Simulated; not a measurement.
**AlH3 (Fd-3m): H_i (6-fold void), q = 0**

Aim: the structure, spin and electronic states of H_i (6-fold void) in AlH3 (Fd-3m) with charge 0. The model is a cell of 64 host atoms with 1 H put in.

Method: plane-wave PAW DFT, PBEsol; relaxation and single points of a defect supercell.

### 1. The structure

The cell holds 65 atoms: 16 Al and 49 H. Its edges and angles: a = 9.021 Å, b = 9.021 Å, c = 9.021 Å, α = 90.0°, β = 90.0°, γ = 90.0°. It derives from AlH3 (space group Fd-3m). Nearest the centre at fractional (0.930, 0.930, 0.930): H65 at 0.00 Å, H30 at 2.29 Å, H39 at 2.29 Å, H21 at 2.29 Å, H52 at 2.30 Å, H60 at 2.30 Å, H44 at 2.30 Å, Al4 at 2.84 Å.

Screening for the image-charge correction: ε∞ = 3.61, ε0 = 7.73, from a response run on this crystal (DFPT, PBEsol) at that run's own cell.

The cell's shortest repeat is 9.0 Å.

The total moment is held at 1 μB.

### 2. Relaxing the atoms, PBEsol

Random displacements of about 0.05 Å break the site symmetry at the start, so that the relaxation can reach a distorted minimum if there is one. Forces are taken at one point at (¼, ¼, ¼). The electron count is odd, so at least one spin is unpaired; this run locks the moment at 1 μB.

File q0_M1.relax/input.yaml:

```yaml
crystal:
  lattice:
    - [9.02102757, 0.0, 0.0]
    - [0.0, 9.02102757, 0.0]
    - [0.0, 0.0, 9.02102757]
  atoms:
    - { symbol: Al, position: [0.125, 0.375, 0.875] }
    - { symbol: Al, position: [0.125, 0.875, 0.375] }
    - { symbol: Al, position: [0.625, 0.375, 0.375] }
    - { symbol: Al, position: [0.625, 0.875, 0.875] }
    - { symbol: Al, position: [0.375, 0.125, 0.875] }
    - { symbol: Al, position: [0.375, 0.625, 0.375] }
    - { symbol: Al, position: [0.875, 0.125, 0.375] }
    - { symbol: Al, position: [0.875, 0.625, 0.875] }
    - { symbol: Al, position: [0.375, 0.375, 0.625] }
    - { symbol: Al, position: [0.375, 0.875, 0.125] }
    - { symbol: Al, position: [0.875, 0.375, 0.125] }
    - { symbol: Al, position: [0.875, 0.875, 0.625] }
    - { symbol: Al, position: [0.125, 0.125, 0.625] }
    - { symbol: Al, position: [0.125, 0.625, 0.125] }
    - { symbol: Al, position: [0.625, 0.125, 0.125] }
    - { symbol: Al, position: [0.625, 0.625, 0.625] }
    - { symbol: H, position: [0.0, 0.0, 0.30329928] }
    - { symbol: H, position: [0.0, 0.5, 0.80329928] }
    - { symbol: H, position: [0.5, 0.0, 0.80329928] }
    - { symbol: H, position: [0.5, 0.5, 0.30329928] }
    - { symbol: H, position: [0.0, 0.0, 0.69670072] }
    - { symbol: H, position: [0.0, 0.5, 0.19670072] }
    - { symbol: H, position: [0.5, 0.0, 0.19670072] }
    - { symbol: H, position: [0.5, 0.5, 0.69670072] }
    - { symbol: H, position: [0.0, 0.30329928, 0.0] }
    - { symbol: H, position: [0.0, 0.80329928, 0.5] }
    - { symbol: H, position: [0.5, 0.30329928, 0.5] }
    - { symbol: H, position: [0.5, 0.80329928, 0.0] }
    - { symbol: H, position: [0.0, 0.19670072, 0.5] }
    - { symbol: H, position: [0.0, 0.69670072, 0.0] }
    - { symbol: H, position: [0.5, 0.19670072, 0.0] }
    - { symbol: H, position: [0.5, 0.69670072, 0.5] }
    - { symbol: H, position: [0.30329928, 0.0, 0.0] }
    - { symbol: H, position: [0.30329928, 0.5, 0.5] }
    - { symbol: H, position: [0.80329928, 0.0, 0.5] }
    - { symbol: H, position: [0.80329928, 0.5, 0.0] }
    - { symbol: H, position: [0.19670072, 0.0, 0.5] }
    - { symbol: H, position: [0.19670072, 0.5, 0.0] }
    - { symbol: H, position: [0.69670072, 0.0, 0.0] }
    - { symbol: H, position: [0.69670072, 0.5, 0.5] }
    - { symbol: H, position: [0.25, 0.25, 0.94670072] }
    - { symbol: H, position: [0.25, 0.75, 0.44670072] }
    - { symbol: H, position: [0.75, 0.25, 0.44670072] }
    - { symbol: H, position: [0.75, 0.75, 0.94670072] }
    - { symbol: H, position: [0.25, 0.25, 0.55329928] }
    - { symbol: H, position: [0.25, 0.75, 0.05329928] }
    - { symbol: H, position: [0.75, 0.25, 0.05329928] }
    - { symbol: H, position: [0.75, 0.75, 0.55329928] }
    - { symbol: H, position: [0.25, 0.44670072, 0.75] }
    - { symbol: H, position: [0.25, 0.94670072, 0.25] }
    - { symbol: H, position: [0.75, 0.44670072, 0.25] }
    - { symbol: H, position: [0.75, 0.94670072, 0.75] }
    - { symbol: H, position: [0.25, 0.05329928, 0.75] }
    - { symbol: H, position: [0.25, 0.55329928, 0.25] }
    - { symbol: H, position: [0.75, 0.05329928, 0.25] }
    - { symbol: H, position: [0.75, 0.55329928, 0.75] }
    - { symbol: H, position: [0.44670072, 0.25, 0.75] }
    - { symbol: H, position: [0.44670072, 0.75, 0.25] }
    - { symbol: H, position: [0.94670072, 0.25, 0.25] }
    - { symbol: H, position: [0.94670072, 0.75, 0.75] }
    - { symbol: H, position: [0.05329928, 0.25, 0.75] }
    - { symbol: H, position: [0.05329928, 0.75, 0.25] }
    - { symbol: H, position: [0.55329928, 0.25, 0.25] }
    - { symbol: H, position: [0.55329928, 0.75, 0.75] }
  supercell: [1, 1, 1]
  defects:
    - { interstitial: { symbol: H, position: [0.93009, 0.93009, 0.93009] } }
basis:
  ecutwfc: 420
  xc_grid: 2
hamiltonian:
  xc: pbesol
kpoints:
  mp_grid: { grid: [1, 1, 1], shift: [0.25, 0.25, 0.25] }
magnetization:
  spin_polarized: true
  initial_magnetization: 1
  spin_locking: { lock_magnetization: hard }
scf:
  occupations: { method: fixed }
  max_iter: 60
output:
  forces: true
  charged_corrections: { epsilon: 3.61, static_epsilon: 7.73 }
relax:
  f_tol: 0.02
  max_steps: 80
  random_displacement: { amplitude: 0.05, seed: 6832 }
checkpoint:
  write: "../q0_M1.relax.run"
  compress: false
  write_wavefunctions: true
  write_every: 100000
```

Started as:

```
$ dft run input.yaml --threads 4 --pin off --max-ram 7536MiB --backend cpu --events-out ev --progress --plain --runs-dir out
```

Numbers of over 12 decimals in the logs are rounded to 6 here.

The program printed:

```text
[... repeated set-up lines and file paths are left out, and long positions are rounded to six places ...]
Engine: dft, aarch64-unknown-linux-gnu
Pseudopotentials: kind: paw
Pseudopotential: Al, paw, valence charge 3, recommended cutoff 420 eV (normal), Al.paw
Pseudopotential: H, paw, valence charge 1, recommended cutoff 420 eV (normal), H.paw
Functional definition: PBEsol
  exchange = pbesol_x
  correlation = pbesol_c
Crystal: 65 atoms, lattice volume = 734.122 Å³
Basis set: ecut = 420 eV, 14363 PW (Γ), exchange–correlation on 128×128×128 points (8 copies of the dense FFT grid, shifted against one another)
Bands: 114, of which v1, the nominal top of the filled ones, is band 49 counted from 1 (48 counted from 0)
Symmetry: 1 space group operations
k-points: 1
Non-local potential: Al, projectors of the file, l = 0: 2, l = 1: 2, l = 2: 1
Non-local potential: H, projectors of the file, l = 0: 2, l = 1: 1
PAW form: soft (Blöchl's): semilocal exchange-correlation on the pseudo side does not see the compensation charge
PAW frozen core: Al, regenerated for the run's functional, and the local potential with it (the file was generated under x = pbe(κ = 0.804, μ = 0.219515), c = pbe(β = 0.066725))
PAW one-centre angular grid: Al, 110 points (default); XC on 64 Gauss nodes
PAW one-centre angular grid: H, 110 points (default); XC on 64 Gauss nodes
Starting moments: Σ|m| = 1 μB on 65 of 65 sites
Initial wavefunctions: pseudopotential atomic-orbital guess
Functional: x = pbesol(κ = 0.804, μ = 0.123457), c = pbesol(β = 0.046)
SCF iter   1: F=—  HF=-9167.651910 eV  |F-HF|=—  |Δ(HF+E_count)|=         —  Δρ=3.87e-2 (↑3.71e-2 ↓3.87e-2)  dr2=3.42e1  dr2_m=2.93e-1  M=1.000 μB ∫|m|=1.022 μB  β_m=0.30  ethr=3.10e-3  ⟨swp⟩=4.0  Hψ=772  notcnv=0  defer=124
preconditioner: auto → Resta (q_TF=auto, 1.947 Å⁻¹)  ε∞=2.4  [insulator: Δε(μ)=2.124 eV  Ē_g=11.324 eV  n_scr=80 (ndim 8)  ℏωp=13.5 eV  f_vac=0.009  ε∞_Penn≈2.4]
spin=Collinear: Resta preconditioning applied to the charge; magnetization (m = ρ↑ − ρ↓) channel mixes plain (no charge-response kernel on spin).
SCF iter   2: F=—  HF=-9161.596171 eV  |F-HF|=—  |Δ(HF+E_count)|=    6.06e0  Δρ=2.61e-2 (↑2.51e-2 ↓2.61e-2)  dr2=1.64e1  dr2_m=1.83e-1  M=1.000 μB ∫|m|=1.019 μB  β_m=0.63  ethr=3.10e-3  ⟨swp⟩=3.0  Hψ=346  notcnv=0  defer=123
SCF iter   3: F=—  HF=-9156.058222 eV  |F-HF|=—  |Δ(HF+E_count)|=    5.54e0  Δρ=2.23e-3 (↑2.23e-3 ↓2.01e-3)  dr2=1.54e-1  dr2_m=2.85e-3  M=1.000 μB ∫|m|=1.037 μB  β_m=0.81  ethr=3.10e-3  ⟨swp⟩=2.5  Hψ=291  notcnv=0  defer=116
SCF iter   4: F=—  HF=-9156.188369 eV  |F-HF|=—  |Δ(HF+E_count)|=   1.30e-1  Δρ=5.89e-4 (↑5.89e-4 ↓4.24e-4)  dr2=1.46e-2  dr2_m=3.51e-4  M=1.000 μB ∫|m|=1.031 μB  β_m=0.91  ethr=1.59e-4  ⟨swp⟩=3.5  Hψ=346  notcnv=0  defer=127
SCF iter   5: F=—  HF=-9156.218403 eV  |F-HF|=—  |Δ(HF+E_count)|=   3.00e-2  Δρ=9.18e-5 (↑9.14e-5 ↓9.18e-5)  dr2=5.44e-4  dr2_m=1.47e-6  M=1.000 μB ∫|m|=1.031 μB  β_m=0.95  ethr=1.51e-5  ⟨swp⟩=3.0  Hψ=217  notcnv=0  defer=127
SCF iter   6: F=—  HF=-9156.220739 eV  |F-HF|=—  |Δ(HF+E_count)|=   2.34e-3  Δρ=3.08e-5 (↑3.08e-5 ↓2.83e-5)  dr2=3.69e-5  dr2_m=1.16e-6  M=1.000 μB ∫|m|=1.030 μB  β_m=0.97  ethr=5.61e-7  ⟨swp⟩=2.0  Hψ=329  notcnv=0  defer=127
SCF iter   7: F=—  HF=-9156.220848 eV  |F-HF|=—  |Δ(HF+E_count)|=   1.09e-4  Δρ=8.07e-6 (↑8.07e-6 ↓7.78e-6)  dr2=3.10e-6  dr2_m=1.26e-7  M=1.000 μB ∫|m|=1.030 μB  β_m=0.95  ethr=1.03e-8  ⟨swp⟩=4.0  Hψ=516  notcnv=0
SCF iter   8: F=-9156.220853 eV  HF=-9156.220853 eV  |F-HF|=2.65e-7  |Δ(HF+E_count)|=   5.15e-6  Δρ=2.44e-6 (↑2.44e-6 ↓2.04e-6)  dr2=1.44e-7  dr2_m=1.20e-8  M=1.000 μB ∫|m|=1.030 μB  ethr=3.19e-9  ⟨swp⟩=3.0  Hψ=432  notcnv=0
SCF 1 converged in 8 iterations: F = -9156.220853 eV  dr2 = 1.44e-7
  greatest PAW one-centre occupation: 0.432 electrons in one spin orbital (limit 2), on the H atom at site 64 (counted from 0), in its partial waves of l = 0
relax step   1: F+E_penalty+E_count = -9156.22085295 eV  Δ(F+E_penalty+E_count) = +0.000e0 eV  max|allowed force component| = 1.128e0 eV/Å  Δτ_max = 0.0000 Å  (8 SCF iters, dr2 threshold 1.00e-5 eV, accepted)
[... the SCF cycles and remarks between the steps are left out from here to the last step ...]
relax step   2: F+E_penalty+E_count = -9156.72647587 eV  Δ(F+E_penalty+E_count) = -5.056e-1 eV  max|allowed force component| = 2.936e-1 eV/Å  Δτ_max = 0.0820 Å  (6 SCF iters, dr2 threshold 7.95e-5 eV, accepted)
relax step   3: F+E_penalty+E_count = -9156.78526337 eV  Δ(F+E_penalty+E_count) = -5.879e-2 eV  max|allowed force component| = 1.974e-2 eV/Å  Δτ_max = 0.0801 Å  (6 SCF iters, dr2 threshold 5.39e-6 eV, accepted)
relax step   4: F+E_penalty+E_count = -9156.78526346 eV  Δ(F+E_penalty+E_count) = -8.544e-8 eV  max|allowed force component| = 1.976e-2 eV/Å  Δτ_max = 0.0000 Å  (3 SCF iters, accepted)
relax step   5: F+E_penalty+E_count = -9156.78700474 eV  Δ(F+E_penalty+E_count) = -1.741e-3 eV  max|allowed force component| = 1.475e-2 eV/Å  Δτ_max = 0.0412 Å  (6 SCF iters, accepted)
relax step   6: F+E_penalty+E_count = -9156.78869514 eV  Δ(F+E_penalty+E_count) = -1.690e-3 eV  max|allowed force component| = 9.762e-3 eV/Å  Δτ_max = 0.0899 Å  (7 SCF iters, accepted)
SCF iter   1: F=—  HF=-9156.730720 eV  |F-HF|=—  |Δ(HF+E_count)|=         —  Δρ=1.32e-3 (↑1.24e-3 ↓1.32e-3)  dr2=9.19e-4  dr2_m=1.08e-2  M=1.000 μB ∫|m|=1.023 μB  β_m=0.30  ethr=1.47e-5  ⟨swp⟩=5.5  Hψ=647  notcnv=0  defer=122
SCF iter   2: F=—  HF=-9156.748898 eV  |F-HF|=—  |Δ(HF+E_count)|=   1.82e-2  Δρ=9.38e-4 (↑9.38e-4 ↓9.29e-4)  dr2=4.01e-4  dr2_m=5.78e-3  M=1.000 μB ∫|m|=1.022 μB  β_m=0.65  ethr=9.47e-7  ⟨swp⟩=2.5  Hψ=333  notcnv=0  defer=121
SCF iter   3: F=—  HF=-9156.788779 eV  |F-HF|=—  |Δ(HF+E_count)|=   3.99e-2  Δρ=6.52e-5 (↑6.12e-5 ↓6.52e-5)  dr2=9.30e-5  dr2_m=1.21e-5  M=1.000 μB ∫|m|=1.021 μB  β_m=0.80  ethr=4.14e-7  ⟨swp⟩=4.0  Hψ=316  notcnv=0  defer=119
SCF iter   4: F=—  HF=-9156.789229 eV  |F-HF|=—  |Δ(HF+E_count)|=   4.49e-4  Δρ=2.37e-5 (↑2.37e-5 ↓2.27e-5)  dr2=9.93e-6  dr2_m=2.56e-6  M=1.000 μB ∫|m|=1.021 μB  β_m=0.90  ethr=9.58e-8  ⟨swp⟩=2.5  Hψ=263  notcnv=0  defer=118
SCF iter   5: F=—  HF=-9156.789280 eV  |F-HF|=—  |Δ(HF+E_count)|=   5.11e-5  Δρ=9.00e-6 (↑9.00e-6 ↓5.22e-6)  dr2=1.18e-6  dr2_m=2.18e-7  M=1.000 μB ∫|m|=1.021 μB  β_m=0.95  ethr=1.02e-8  ⟨swp⟩=3.0  Hψ=242  notcnv=0  defer=118
SCF iter   6: F=-9156.789283 eV  HF=-9156.789283 eV  |F-HF|=9.95e-8  |Δ(HF+E_count)|=   2.96e-6  Δρ=1.17e-6 (↑1.03e-6 ↓1.17e-6)  dr2=5.53e-8  dr2_m=8.47e-10  M=1.000 μB ∫|m|=1.021 μB  ethr=1.03e-10  ⟨swp⟩=3.0  Hψ=624  notcnv=0
SCF 7 converged in 6 iterations: F = -9156.789283 eV  dr2 = 5.53e-8
relax step   7: F+E_penalty+E_count = -9156.78928280 eV  Δ(F+E_penalty+E_count) = -5.877e-4 eV  max|allowed force component| = 4.263e-3 eV/Å  Δτ_max = 0.0790 Å  (6 SCF iters, accepted)
NSCF: frozen V_eff on 1 k-points
the band table was solved once a step of the walk had ended and its energy, with any forces and stress, was formed, with the checks that follow a solve (1694 applications of the Hamiltonian). They found nothing against the state; [...]
SCF converged after 6 iterations
Stability checked in part: among states of this total moment the steps that led to this state did not find it unstable. No probe was made; neither looks for a lower state of another moment (fixed_total_moment; see scf.lower_state_search)
Magnetization: 1.0000 μB (49.0000 up, 48.0000 down)
Absolute magnetization: 1.0215 μB (∫|ρ↑−ρ↓|, with the PAW one-centre terms)
Spin contamination: 0.0013 ħ² per cell (⟨S²⟩ above its minimum at these occupations)
Per-site moments (μB) at R_I (Å): [(0.000177361, 0.709149), (0.000176675, 0.709244), (6.20286314756564e-5, 0.709365), [... 62 left out ...]
Free energy (F): -9156.789283 eV
Harris-Foulkes:  -9156.789283 eV  (|F-HF|=9.95e-8)
Internal energy: -9156.789283 eV  (E = F + TS)
E sigma→0 (E₀):  -9156.789283 eV
Fermi energy:    -0.579797 (↑ -0.584348, ↓ -0.579797) eV
--- Per-component energies (eV) ---
  E_band       = -384.717331
  E_kinetic    = 1057.791029
  E_local      = -1581.221043  (includes V_loc(G=0)·N_el)
  E_nonlocal   = 227.633816
  E_hartree    = 515.427801
  E_xc         = -1063.881050
  E_vxc        = -1031.318224  (∫ρ·V_xc dr)
  E_paw        = -7299.658248  (= ΣΔE_a)
  E_vpaw       = -88.399311  (= ΣTr[D̂ρ^β])
  E_aug_tail   = -0.060117  (compensation charges beyond the density's cutoff)
  E_ewald      = -1013.127694
  E_core_change = 0.306224  (= ΣΔE_core)
  E_smearing   = -0.000000  (= −TS)
  E_closure    = 0.000000  (closes the sum)
  Σ components = -9156.789283   (vs F -9156.789283, Δ=0.00e0)
--- Forces (eV/Å), atoms counted from 1 ---
  atom   1  Al     0.00186663     0.00277791     0.00002632
  atom   2  Al     0.00220897     0.00129083     0.00115762
  [... 1 atom left out ...]
  atom   4  Al    -0.00361582    -0.00163650     0.00016866
  [... 3 atoms left out ...]
  atom   8  Al    -0.00166239    -0.00307269    -0.00322639
  [... 3 atoms left out ...]
  atom  12  Al    -0.00247042    -0.00060203    -0.00426377
  [... 8 atoms left out ...]
  atom  21  H      0.00257136     0.00097304    -0.00213487
  [... 8 atoms left out ...]
  atom  30  H      0.00165563    -0.00267590     0.00204049
  [... 8 atoms left out ...]
  atom  39  H     -0.00181832     0.00224733     0.00212492
  [... 4 atoms left out ...]
  atom  44  H     -0.00115297    -0.00069243     0.00086270
  [... 7 atoms left out ...]
  atom  52  H     -0.00133311     0.00111790    -0.00117868
  [... 7 atoms left out ...]
  atom  60  H      0.00172985    -0.00129906    -0.00010018
  [... 4 atoms left out ...]
  atom  65  H      0.00161107     0.00154605     0.00140563
  max |Σ_I F_I| component: 2.99e-5 eV/Å
--- Band table (eV) ---
  k-point 0 ↑: bands = ["-8.8937", "-8.3667", "-8.3482", "-8.3481", [... 106 left out ...] "9.4284", "9.8164", "9.8165", "9.9950"]
  k-point 0 ↓: bands = ["-8.8834", "-8.3525", "-8.3432", "-8.3431", [... 106 left out ...] "9.4297", "9.8225", "9.8226", "10.0168"]
--- Relaxed structure (7 steps of the walk, 7 accepted, 0 SCFs on fresh bases) ---
  F+E_penalty+E_count = -9156.78928280 eV   max|allowed force component| = 4.263e-3 eV/Å
  atoms:
    - { symbol: Al, position: [0.124725, 0.374897, 0.875449] }
    - { symbol: Al, position: [0.124728, 0.875073, 0.375253] }
    [... 1 atom left out ...]
    - { symbol: Al, position: [0.625235, 0.875420, 0.875763] }
    [... 3 atoms left out ...]
    - { symbol: Al, position: [0.875167, 0.625513, 0.875851] }
    [... 3 atoms left out ...]
    - { symbol: Al, position: [0.875187, 0.875445, 0.625906] }
    [... 8 atoms left out ...]
    - { symbol: H, position: [-4.496937879628039e-5, 0.000376, 0.698024] }
    [... 8 atoms left out ...]
    - { symbol: H, position: [3.846620581909663e-5, 0.697672, 0.000657] }
    [... 8 atoms left out ...]
    - { symbol: H, position: [0.697368, 0.000238, 0.000644] }
    [... 4 atoms left out ...]
    - { symbol: H, position: [0.750186, 0.750457, 0.947399] }
    [... 7 atoms left out ...]
    - { symbol: H, position: [0.750227, 0.947019, 0.750863] }
    [... 7 atoms left out ...]
    - { symbol: H, position: [0.946713, 0.750478, 0.750853] }
    [... 4 atoms left out ...]
    - { symbol: H, position: [0.949711, 0.950030, 0.950651] }
```

Elapsed: 40 s, on 4 threads of Arm Neoverse V1, shared host; peak memory 1.2 GiB; 2.6 min of CPU time.

The steps of the relaxation:

```
step  energy less that of the first step (eV)  largest force component (eV/Å)
   1                                   0.0000                          1.1277
   2                                  -0.5056                          0.2936
   3                                  -0.5644                          0.0197
   4                                  -0.5644                          0.0198
   5                                  -0.5662                          0.0147
   6                                  -0.5678                          0.0098
   7                                  -0.5684                          0.0043
```

The atoms that moved most (Å, from the sites as typed, ahead of the random displacement, the mean shift of all atoms taken out):

```
atom      dx      dy      dz  length
 H65   0.175   0.175   0.178   0.305
 H59  -0.007  -0.006  -0.006   0.011
 H41  -0.006  -0.006  -0.007   0.011
 H50  -0.006  -0.006  -0.006   0.011
 H63  -0.010   0.000   0.000   0.010
 H47  -0.004  -0.002  -0.008   0.009
 H38   0.001  -0.008  -0.004   0.009
 H45   0.001   0.000  -0.009   0.009
```

The largest force component ends at 0.0043 eV/Å, within the tolerance of 0.02 eV/Å. The energy fell by 0.57 eV, counted from the randomly displaced start.

Neighbours of H65 at the end:

```
atom  distance (Å)
 H39         2.364
 H30         2.365
 H21         2.368
 H44         2.546
 H52         2.547
 H60         2.548
 Al4         3.079
 Al8         3.079
Al12         3.080
```

[end of part 1 of 2]

[Logs are printed without paths, hosts, clocks, repeated set-up lines and the standing remarks that a program may print on its own settings, such as how far it seeks lower states.]

[Hosts, paths, dates, database ids (printed as entryN), source tags and the programs' standing remarks are cut or masked in the printed files.]

[A defect's name tells the site on which it was built; relaxed atoms can leave that site.]

[For some hosts the program warned that the k-mesh of the response run may be too coarse for force constants and the static dielectric constant; such warnings are not shown here.]
